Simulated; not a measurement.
## Formation energy and levels of the complex V_S-Na_Cd in CdS (P6_3mc)

Charge states of V_S-Na_Cd in CdS (P6_3mc), set against the band edges. Model: a cell of 72 host atoms with 1 site emptied and Na put on another atom's site.

Program: an electronic-structure code. Level of theory: place-levels on r2SCAN runs: charge-transition levels and formation energies with image-charge correction and potential alignment at the atomic sites; PAW set soft_1. Results are calculated unless marked as measured.

Most raw output is cut from this account.

## Step 1: Set-up

The cell holds 71 atoms: 35 Cd, 35 S and 1 Na. Its edges and angles: a = 12.492 Å, b = 12.492 Å, c = 13.535 Å, α = 90.0°, β = 90.0°, γ = 120.0°. It derives from CdS (space group P6_3mc). Nearest the centre at fractional (0.500, 0.333, 0.469): Na30 at 1.27 Å, S32 at 3.20 Å, Cd33 at 3.20 Å, S3 at 3.21 Å, Cd61 at 3.21 Å, Cd37 at 3.21 Å, S27 at 3.21 Å, Cd36 at 3.99 Å.

Known beforehand: the electronic dielectric constant, (6.29, 6.29, 6.38), and the static one, (9.82, 9.82, 10.49), computed on the host (DFPT, PBEsol, on the r2SCAN cell), and a cell off the functional's own equilibrium shifts the ionic part.

The cell's shortest repeat is 12.5 Å.

## Step 2: Charge states

A transition level is the Fermi level at which two charge states cost the same, so each charge needs its own total energy, at its own relaxed structure.

Each atom starts 0.05 Å or so off its site in a random direction: a symmetric start keeps its symmetry, and would miss off-centre moves and Jahn–Teller distortions. Forces are taken at one point at (¼, ¼, ¼). The cell holds 1 electron more than the neutral one, with a uniform background that keeps it neutral on the whole.

The sampling was tested on the host first: at the k-points planned (1x1x1 shifted 0.25 0.25 0.25) its energy lies -0.011 eV an atom from the dense-mesh value, under the bound of 0.02 eV set for this test; that bounds the host's error, not the defect's.

One state's input; the others differ in charge, spin, start and seed, and in occupations where the table says so.

Contents of qm1.relax/input.yaml:

```yaml
crystal:
  lattice:
    - [12.49167814, -9.0e-08, 0.0]
    - [-6.245839, 10.81811065, 0.0]
    - [0.0, 0.0, 13.53501593]
  atoms:
    - { symbol: Cd, position: [0.22222222, 0.11111111, 0.25005261] }
    - { symbol: Cd, position: [0.11111111, 0.22222222, 5.261e-05] }
    - { symbol: S, position: [0.22222222, 0.11111111, 0.43844739] }
[... 1 atom line left out ...]
    - { symbol: Cd, position: [0.22222222, 0.11111111, 0.75005261] }
    - { symbol: Cd, position: [0.11111111, 0.22222222, 0.50005261] }
[... 4 atom lines left out ...]
    - { symbol: S, position: [0.22222222, 0.44444444, 0.43844739] }
[... 13 atom lines left out ...]
    - { symbol: Cd, position: [0.55555556, 0.11111111, 0.25005261] }
[... 1 atom line left out ...]
    - { symbol: S, position: [0.55555556, 0.11111111, 0.43844739] }
    - { symbol: S, position: [0.44444444, 0.22222222, 0.18844739] }
[... 1 atom line left out ...]
    - { symbol: Na, position: [0.44444444, 0.22222222, 0.50005261] }
[... 1 atom line left out ...]
    - { symbol: S, position: [0.44444444, 0.22222222, 0.68844739] }
    - { symbol: Cd, position: [0.55555556, 0.44444444, 0.25005261] }
[... 1 atom line left out ...]
    - { symbol: S, position: [0.44444444, 0.55555556, 0.18844739] }
    - { symbol: Cd, position: [0.55555556, 0.44444444, 0.75005261] }
    - { symbol: Cd, position: [0.44444444, 0.55555556, 0.50005261] }
[... 1 atom line left out ...]
    - { symbol: S, position: [0.44444444, 0.55555556, 0.68844739] }
[... 13 atom lines left out ...]
    - { symbol: Cd, position: [0.77777778, 0.22222222, 0.50005261] }
[... 4 atom lines left out ...]
    - { symbol: S, position: [0.88888889, 0.44444444, 0.43844739] }
    - { symbol: S, position: [0.77777778, 0.55555556, 0.18844739] }
[... 1 atom line left out ...]
    - { symbol: Cd, position: [0.77777778, 0.55555556, 0.50005261] }
[... 1 atom line left out ...]
    - { symbol: S, position: [0.77777778, 0.55555556, 0.68844739] }
[... 7 atom lines left out ...]
    - { symbol: S, position: [0.77777778, 0.88888889, 0.68844739] }
  host:
    repeats: [3, 3, 2]
    atoms:
      - { symbol: Cd, position: [0.66666667, 0.33333333, 0.50010522] }
      - { symbol: Cd, position: [0.33333333, 0.66666667, 0.00010522] }
      - { symbol: S, position: [0.66666667, 0.33333333, 0.87689478] }
      - { symbol: S, position: [0.33333333, 0.66666667, 0.37689478] }
total_charge: -1
basis:
  ecutwfc: 500
  xc_grid: 2
hamiltonian:
  xc: r2scan
  pseudopotentials: { kind: paw, paw: { folder: soft_1 } }
kpoints:
  mp_grid: { grid: [1, 1, 1], shift: [0.25, 0.25, 0.25] }
scf:
  occupations: { method: fixed }
  max_iter: 100
output:
  forces: true
  charged_corrections:
    epsilon: [6.29, 6.29, 6.38]
    static_epsilon: [9.82, 9.82, 10.49]
    defect_position: [0.5, 0.333333, 0.46925]
relax:
  f_tol: 0.02
  max_steps: 80
  random_displacement: { amplitude: 0.05, seed: 6453 }
checkpoint:
  write: "../qm1.relax.run"
  compress: false
  write_wavefunctions: true
  write_every: 100000
```

The run is started by

```bash
dft run input.yaml --threads 32 --pin off --max-ram 56524MiB --backend cuda --events-out ev --progress --plain --runs-dir out --max-vram 78GiB
```

Defect states can disperse in a cell of this size, so the energy is taken again at a 2×2×2 shifted mesh, on the relaxed structure.

The run of this state that the levels use, under r2SCAN:

Contents of qm1.point/input.yaml:

```yaml
crystal:
  checkpoint: "../qm1.relax.run"
  host: checkpoint
total_charge: -1
basis:
  ecutwfc: 500
  xc_grid: 2
hamiltonian:
  xc: r2scan
  pseudopotentials: { kind: paw, paw: { folder: soft_1 } }
kpoints:
  mp_grid: { grid: [2, 2, 2], shift: [0.5, 0.5, 0.5] }
scf:
  occupations: { method: fermi_dirac, width: 0.01 }
  max_iter: 100
output:
  forces: true
  eigenvalues: true
  charged_corrections:
    epsilon: [6.29, 6.29, 6.38]
    static_epsilon: [9.82, 9.82, 10.49]
    defect_position: [0.5, 0.333333, 0.46925]
  eigenstates: { localisation: true }
  populations: true
  band_densities: [{ bands: [v1, v1] }, { bands: [c1, c1] }]
  write_density: true
  write_potential: true
  volumetric_format: npy
  elf: true
checkpoint:
  read: "../qm1.relax.run"
  write: "../qm1.point.run"
  compress: false
  write_wavefunctions: false
  write_every: 100000
```

Relaxations under r2SCAN at one point at (¼, ¼, ¼); times on 1 × NVIDIA GB200 with 32 threads of Arm Neoverse V2, shared host:

```csv
charge,moment (μB),occupations,outcome,steps,largest displacement against the far atoms (Å),time
−1,0,fixed,converged,8,0.63,10 s
−1,2,fixed,converged,10,0.36,20 s
0,1,fixed,converged,16,0.64,32 s
+1,0,fixed,converged,8,0.81,12 s
+1,2,fixed,converged,11,0.42,31 s
+2,1,fixed,converged,7,0.81,22 s
```

Single points under r2SCAN at a 2×2×2 shifted mesh; times on 1 × NVIDIA GB200 with 32 threads of Arm Neoverse V2, shared host:

```csv
charge,moment (μB),occupations,outcome,time
−1,0,fermi-dirac,converged,8 s
−1,2,fermi-dirac,converged,21 s
0,1,fermi-dirac,converged,17 s
+1,0,fermi-dirac,converged,7.8 s
+1,2,fermi-dirac,converged,19 s
+2,1,fermi-dirac,converged,19 s
```

Distances (Å) from the ideal centre to the nearest atoms after relaxation with r2SCAN:

```csv
charge,moment (μB),1.,2.,3.,4.,5.,6.
−1,0,Na 1.12,Cd 2.75,Cd 2.78,Cd 2.79,S 3.22,S 3.30
−1,2,Na 0.92,Cd 3.00,Cd 3.06,Cd 3.08,S 3.17,S 3.20
0,1,Na 1.01,Cd 3.12,Cd 3.15,S 3.22,S 3.24,S 3.24
+1,0,Na 1.13,S 3.20,S 3.22,S 3.26,Cd 3.84,Cd 3.85
+1,2,Na 0.93,Cd 3.00,S 3.18,S 3.22,S 3.26,Cd 3.40
+2,1,Na 1.08,S 3.22,S 3.23,S 3.23,Cd 3.84,Cd 3.84
```

## Step 3: Levels against the band edges, r2SCAN

A charged cell interacts with its images and the background, and its potential has another zero than the host's. place-levels removes the first by a point-charge model, screened by the static dielectric constant since the ions have relaxed around the charge, and the second by comparing potentials at atoms far from the defect.

The host is a run of the defect-free crystal in the same cutoffs, grids and k-points, so that basis and sampling errors cancel in part in the differences. The host is run in a cell of 4 atoms on a matching mesh. Its band edges are searched through the zone by a band path, so the gap is smaller than, or equal to, that on the mesh. Chemical potentials are energies per atom of S (S12 rings, Pnnm, not the stable S8 form), Cd (hcp) and Na (bcc), run with the same functional and cutoff.

Contents of levels.point.yaml:

```yaml
host:
  run: host.point.run
states: [qm1.point.run, qm1_M2.point.run, q0_M1.point.run, qp1.point.run, qp1_M2.point.run, qp2_M1.point.run]
geometry_from:
  qm1.point.run: qm1.relax.run
  qm1_M2.point.run: qm1_M2.relax.run
  q0_M1.point.run: q0_M1.relax.run
  qp1.point.run: qp1.relax.run
  qp1_M2.point.run: qp1_M2.relax.run
  qp2_M1.point.run: qp2_M1.relax.run
  host.point.run: host.relax.run
chemical_potentials:
  S:
    energy: -905.804739
    dataset: "<sha256 of the dataset>"
  Cd:
    energy: -8268.253598
    dataset: "<sha256 of the dataset>"
  Na:
    energy: -1488.616329
    dataset: <sha256 of the dataset>
epsilon: [6.29, 6.29, 6.38]
static_epsilon: [9.82, 9.82, 10.49]
vertical:
  - { from: qm1.point.run, to: qm1.point_neutral.run }
  - { from: qm1_M2.point.run, to: qm1_M2.point_neutral.run }
  - { from: qp1.point.run, to: qp1.point_neutral.run }
  - { from: qp1_M2.point.run, to: qp1_M2.point_neutral.run }
  - { from: qp2_M1.point.run, to: qp2_M1.point_neutral.run }
```

The run is started by

```bash
dft place-levels levels.point.yaml -- --threads 32 --pin off --max-ram 56524MiB --backend cuda --max-vram 78GiB
```

It took 0.83 s on 32 threads of Arm Neoverse V2, shared host.

Under r2SCAN the gap is 1.63 eV, (+2/+1) 0.00 (with band filling), (+1/0) 1.69 (outside the gap), (0/−1) 0.80 eV; the steps are inverted, so the lowest state changes at (+1/−1) 1.24 eV.

Levels between the charges placed, in eV above the valence top:

```csv
,gap (eV),(+2/+1),(+1/0),(0/−1)
r2SCAN,1.63,0.00,1.69,0.80
```

Corrections by state:

```csv
charge,moment (μB),image terms and alignment (eV),band filling (eV),ε used,"over the lowest of its charge, as the program ranks them, band filling apart (eV)"
+2,1.0,0.008,-0.333,"principal values (9.82, 9.82, 10.49)",0.000
+1,0.0,0.010,-,"principal values (9.82, 9.82, 10.49)",0.000
0,1.0,0.049,-,-,0.000
−1,0.0,0.379,-,"principal values (9.82, 9.82, 10.49)",0.000
+1,2.0,-0.136,-,"principal values (9.82, 9.82, 10.49)",1.879
−1,2.0,0.381,-,"principal values (9.82, 9.82, 10.49)",1.778
```

The charged structures listed were also run neutral, and place-levels reads from each pair, by the potential or the spins, how wide the charge is by which they differ; that can be the carrier of either run.

```csv
charge,rms radius (Å),spread where it is widest against the cell (Å),wide from (Å),reading
+2,7.2,3.98,1.87,wide
+1,5.5,3.24,1.87,wide
−1,4.4,2.55,1.87,wide
```

The neutral runs of these pairs need not share the spin of the lowest neutral state, and very wide values only mean spread over the cell.

From the program's caveats on the states, each cut to its opening words:

- charge +2 (1 μB): it parts from the run at its places by a charge that spreads by about 4 Å along one vector (1.9 Å or more is wide), by its potential at epsilon [6.29, 6.29, [...]
- charge +2 (1 μB): a band-filling correction moves a carrier to the host's band edge, which changes its energy by -0.333 eV
- charge +2 (1 μB): the far atoms show a dipole or second moment of the defect's charge, for which the correction takes or leaves out 0.059 eV: further moments aren't read, and [...]
- charge +2 (1 μB): its moments are held at its close (magnetization.spin_locking), by a field of 0.008 eV a Bohr magneton, and its energy and levels are of the state that this [...]
- charge +2 (1 μB), 0 (1 μB), +1 (2 μB), −1 (2 μB): flagged: stability check not made
- charge +1: it parts from the run at its places by a charge that spreads by about 3.2 Å along one vector (1.9 Å or more is wide), by its potential at epsilon [6.29, 6.29, [...]
- charge +1: the far atoms show a dipole or second moment of the defect's charge, for which the correction takes or leaves out 0.102 eV: further moments aren't read, and [...]
- charge −1: it parts from the run at its places by a charge that spreads by about 2.6 Å along one vector (1.9 Å or more is wide), by its potential at epsilon [6.29, 6.29, [...]
- charge +1 (2 μB): it parts from the run at its places by a charge that spreads by about 4.5 Å along one vector (1.9 Å or more is wide), by its potential at epsilon [6.29, 6.29, [...]
- charge +1 (2 μB): its displacements don't fall off away from the defect: farther atoms stand 0.026 Å off the host's places
- charge +1 (2 μB): its moments are held at its close (magnetization.spin_locking), by a field of 0.575 eV a Bohr magneton, and its energy and levels are of the state that this [...]
- charge −1 (2 μB): it parts from the run at its places by a charge that spreads by about 2 Å along one vector (1.9 Å or more is wide), by its potential at epsilon [6.29, 6.29, [...]
- charge −1 (2 μB): its displacements don't fall off away from the defect: farther atoms stand 0.055 Å off the host's places
- charge −1 (2 μB): its moments are held at its close (magnetization.spin_locking), by a field of 0.456 eV a Bohr magneton, and its energy and levels are of the state that this [...]

The host's formation energy from the elements is -0.809 eV per atom; it sets how far the chemical potentials can move.

Limit set by the element alone; other compounds of these elements are not counted. Chemical potentials from the elements' reference states: Cd 0.00 eV, S -1.62 eV, Na 0.00 eV. Formation energies (Cd-rich), with the Fermi level at the valence top and at the conduction bottom (gap 1.63 eV):

```csv
charge,at valence top (eV),at conduction bottom (eV),correction included (eV)
+2,-0.59,2.66,-0.32
+1,-0.59,1.04,0.01
0,1.10,1.10,0.05
−1,1.89,0.27,0.38
```

Fermi level (eV), lowest formation energy (eV) and a bar from the least value:
```
     0.00      -0.59 
     0.15      -0.44 ####
     0.30      -0.30 #######
     0.44      -0.15 ###########
     0.59       0.00 ###############
     0.74       0.15 ###################
     0.89       0.30 #######################
     1.04       0.44 ##########################
     1.18       0.59 ##############################
     1.33       0.56 #############################
     1.48       0.41 #########################
     1.63       0.27 ######################
```

Limit set by the element alone; other compounds of these elements are not counted. Chemical potentials from the elements' reference states: S 0.00 eV, Cd -1.62 eV, Na 0.00 eV. Formation energies (S-rich), with the Fermi level at the valence top and at the conduction bottom (gap 1.63 eV):

```csv
charge,at valence top (eV),at conduction bottom (eV),correction included (eV)
+2,-0.59,2.66,-0.32
+1,-0.59,1.04,0.01
0,1.10,1.10,0.05
−1,1.89,0.27,0.38
```

| Fermi level (eV) | lowest formation energy (eV) |
| --- | --- |
| 0.00 | -0.59 |
| 0.15 | -0.44 |
| 0.30 | -0.30 |
| 0.44 | -0.15 |
| 0.59 | 0.00 |
| 0.74 | 0.15 |
| 0.89 | 0.30 |
| 1.04 | 0.44 |
| 1.18 | 0.59 |
| 1.33 | 0.56 |
| 1.48 | 0.41 |
| 1.63 | 0.27 |

## Step 4: Effect of the sampling

The relaxations' own energies give the levels at their sampling, for comparison.

Contents of levels.relax_mesh.yaml:

```yaml
host:
  run: host.relax.run
states: [qm1.relax.run, qm1_M2.relax.run, q0_M1.relax.run, qp1.relax.run, qp1_M2.relax.run, qp2_M1.relax.run]
chemical_potentials:
  S:
    energy: -905.804739
    dataset: "<sha256 of the dataset>"
  Cd:
    energy: -8268.253598
    dataset: "<sha256 of the dataset>"
  Na:
    energy: -1488.616329
    dataset: <sha256 of the dataset>
```

The run is started by

```bash
dft place-levels levels.relax_mesh.yaml -- --threads 32 --pin off --max-ram 56524MiB --backend cuda --max-vram 78GiB
```

Run time: 0.18 s. Hardware: 32 threads.

Levels between neighbouring charges, in eV above the valence top:

```csv
,gap (eV),(+2/+1),(+1/0),(0/−1)
"one point at (¼, ¼, ¼)",1.63,0.00,1.74,0.84
a 2×2×2 shifted mesh,1.63,0.00,1.69,0.80
```

Going from one point at (¼, ¼, ¼) to a 2×2×2 shifted mesh moves the levels that carry no band-filling term by up to 0.06 eV and formation energies against the elements by up to 0.12 eV; band-filling terms, which differ between samplings, are in these energies.

## Step 5: Placing the levels, PBEsol

PBEsol on the same structure is run to see how far the result rests on the functional, though not on the errors that semilocal functionals share; the sampling changes too, to one point at (¼, ¼, ¼), so differences hold both changes.

Contents of qm1.pbesol/input.yaml:

```yaml
crystal:
  checkpoint: "../qm1.relax.run"
  host: checkpoint
total_charge: -1
basis:
  ecutwfc: 420
  xc_grid: 2
hamiltonian:
  xc: pbesol
  pseudopotentials: { kind: paw, paw: { folder: soft_1 }, xc_functional: pbe }
kpoints:
  mp_grid: { grid: [1, 1, 1], shift: [0.25, 0.25, 0.25] }
scf:
  occupations: { method: fermi_dirac, width: 0.01 }
  max_iter: 100
output:
  forces: true
  eigenvalues: true
  charged_corrections:
    epsilon: [6.29, 6.29, 6.38]
    static_epsilon: [9.82, 9.82, 10.49]
    defect_position: [0.5, 0.333333, 0.46925]
  eigenstates: { localisation: true }
  populations: true
  band_densities: [{ bands: [v1, v1] }, { bands: [c1, c1] }]
  write_density: true
  write_potential: true
  volumetric_format: npy
checkpoint:
  write: "../qm1.pbesol.run"
  compress: false
  write_wavefunctions: false
  write_every: 100000
```

It took 3.4 s on 1 × NVIDIA GB200 with 32 threads; peak memory 1.7 GiB.

Contents of levels.pbesol.yaml:

```yaml
host:
  run: host.pbesol.run
states: [qm1.pbesol.run, qm1_M2.pbesol.run, q0_M1.pbesol.run, qp1.pbesol.run, qp1_M2.pbesol.run, qp2_M1.pbesol.run]
geometry_from:
  qm1.pbesol.run: qm1.relax.run
  qm1_M2.pbesol.run: qm1_M2.relax.run
  q0_M1.pbesol.run: q0_M1.relax.run
  qp1.pbesol.run: qp1.relax.run
  qp1_M2.pbesol.run: qp1_M2.relax.run
  qp2_M1.pbesol.run: qp2_M1.relax.run
  host.pbesol.run: host.relax.run
chemical_potentials:
  S:
    energy: -884.879195
    dataset: "<sha256 of the dataset>"
  Cd:
    energy: -8184.132561
    dataset: "<sha256 of the dataset>"
  Na:
    energy: -1475.868459
    dataset: <sha256 of the dataset>
```

The run is started by

```bash
dft place-levels levels.pbesol.yaml -- --threads 32 --pin off --max-ram 56524MiB --backend cuda --max-vram 78GiB
```

It took 0.38 s on 32 threads.

Under PBEsol the gap is 1.04 eV, (+2/+1) 0.00 (with band filling), (+1/0) 1.78 (outside the gap), (0/−1) 0.88 eV.

## Step 6: Side by side

Levels between neighbouring charges, in eV above each run's own valence top:

```csv
,gap (eV),(+2/+1),(+1/0),(0/−1),GPU time a state at this stage (restarts are quicker than cold starts)
"r2SCAN, 2×2×2 shifted mesh",1.63,0.00,1.69,0.80,15 s
"PBEsol on r2SCAN structures, (¼, ¼, ¼)",1.04,0.00,1.78,0.88,5.6 s
```

## Step 7: What came out

```json
{"gap of the host": "1.63 eV (r2SCAN)", "level (plus 2/plus 1)": "0.00 eV above the valence top (-0.33 eV above the valence top without the band-filling term)", "level (plus 1/0)": "1.69 eV above the valence top, past the conduction bottom, not a change between lowest states", "level (0/minus 1)": "0.80 eV above the valence top, not a change between lowest states", "level (plus 1/minus 1)": "1.24 eV above the valence top", "lowest of the charges placed, just above the valence top (0.02 eV)": "+1", "lowest of the charges placed, just below the conduction bottom (0.02 eV)": "−1", "lowest formation energy at mid-gap of the charges run, Cd-rich": "0.22 eV", "lowest formation energy at mid-gap of the charges run, S-rich": "0.22 eV"}
```

Of the charges placed (−1, 0, +1 and +2), the lowest changes at 1.24 eV (+1/−1) above the valence top, in a gap of 1.63 eV. (+1/−1) passes over charge 0, which lies 0.44 eV above the two there; a lower structure or spin state of it, if missed, would change that. Charges below −1 were not placed, so these runs say nothing of levels that involve them. States placed: +2 at 1 μB; +1 at 0 μB and 2 μB; 0 at 1 μB; −1 at 0 μB and 2 μB. Other spin states or structures, where not listed, weren't placed. The program finds carriers beyond a band edge of the host and adds a band-filling term at charge +2 (-0.33 eV); steps to such a charge show no bound level, and a defect level inside a band would be read the same way. Na is taken at its element; compounds, which aren't counted here, bound the chemical potentials and would shift these formation energies. Going from one point at (¼, ¼, ¼) to a 2×2×2 shifted mesh moves the levels that carry no band-filling term by up to 0.06 eV and formation energies against the elements by up to 0.12 eV; band-filling terms, which differ between samplings, are in these energies. What this leaves open: r2SCAN makes the gap too small and tends to spread out bound carriers; spin–orbit coupling, which can matter with heavy atoms, is left out.

[Logs are printed without paths, hosts, clocks, repeated set-up lines and the standing remarks that a program may print on its own settings, such as how far it seeks lower states.]

[Hosts, paths, dates, database ids (printed as entryN), source tags and the programs' standing remarks are cut or masked in the printed files.]

[Where a table of states has a column of steps, it counts the stored structures, which are thinned; the runs took as many ionic steps or more.]

[A defect's name tells the site on which it was built; relaxed atoms can leave that site.]

[For some hosts the program warned that the k-mesh of the response run may be too coarse for force constants and the static dielectric constant; such warnings are not shown here.]
